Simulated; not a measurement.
Consider ScCd (Pm-3m), space group Pm-3m.

It takes space group Pm-3m (No. 221, cubic). The conventional cell has a = 3.485 Å, b = 3.485 Å, c = 3.485 Å, α = 90.00°, β = 90.00°, γ = 90.00°. Sc has 8 Cd at 3.02 Å nearest. Nearest to Cd lie 8 Sc at 3.02 Å. Farther neighbours are not listed.

```
Sc Cd
1.0
     3.48534    0.00000    0.00000
     0.00000    3.48534    0.00000
     0.00000    0.00000    3.48534
Sc Cd
1 1
Cartesian
  1.7427 1.7427 1.7427
  0.0000 0.0000 0.0000
```

Method: DFT PBEsol, scalar-relativistic, plane waves, PAW; PAW set soft_1. Run with cutoff 420 eV, 6×6×6 k-mesh, Methfessel-Paxton occupations, smearing width 0.2 eV, 12×12×12 scattering mesh, 2×2×2 q-mesh, PAW set soft 1. The resistivity is not converged: the component that moves most changes by 77 % between the two finest meshes at 300 K.

Phonon-limited, linearised Boltzmann equation on a 12x12x12 mesh.

**Question.** Predict the resistivity against temperature.

Above the Debye range the phonon population grows as T, and so does the scattering: the resistivity is close to linear in T. The resistivity, along x is 25.6 μΩ cm at 300 K, going as T^1.0 above 200 K.

The resistivity, along x by temperature:

```
temperature (K)  resistivity, along x (μΩ cm)
             20                         0.201
             50                          2.13
             77                          4.58
            100                          6.87
            150                          11.8
            200                          16.6
            300                          25.6
            400                          34.4
            600                          51.6
            800                          68.5
```

Run time: 48 s on 4 threads of Arm Neoverse N1, shared host (DFPT phonons and electron-phonon coupling, PBEsol, ScCd, 2 atoms, k-mesh 6×6×6, cutoff 420 eV, q-mesh 2×2×2, dense mesh 12×12×12).

[Logs are printed without paths, hosts, clocks, repeated set-up lines and the standing remarks that a program may print on its own settings, such as how far it seeks lower states.]

[Hosts, paths, dates, database ids (printed as entryN), source tags and the programs' standing remarks are cut or masked in the printed files.]
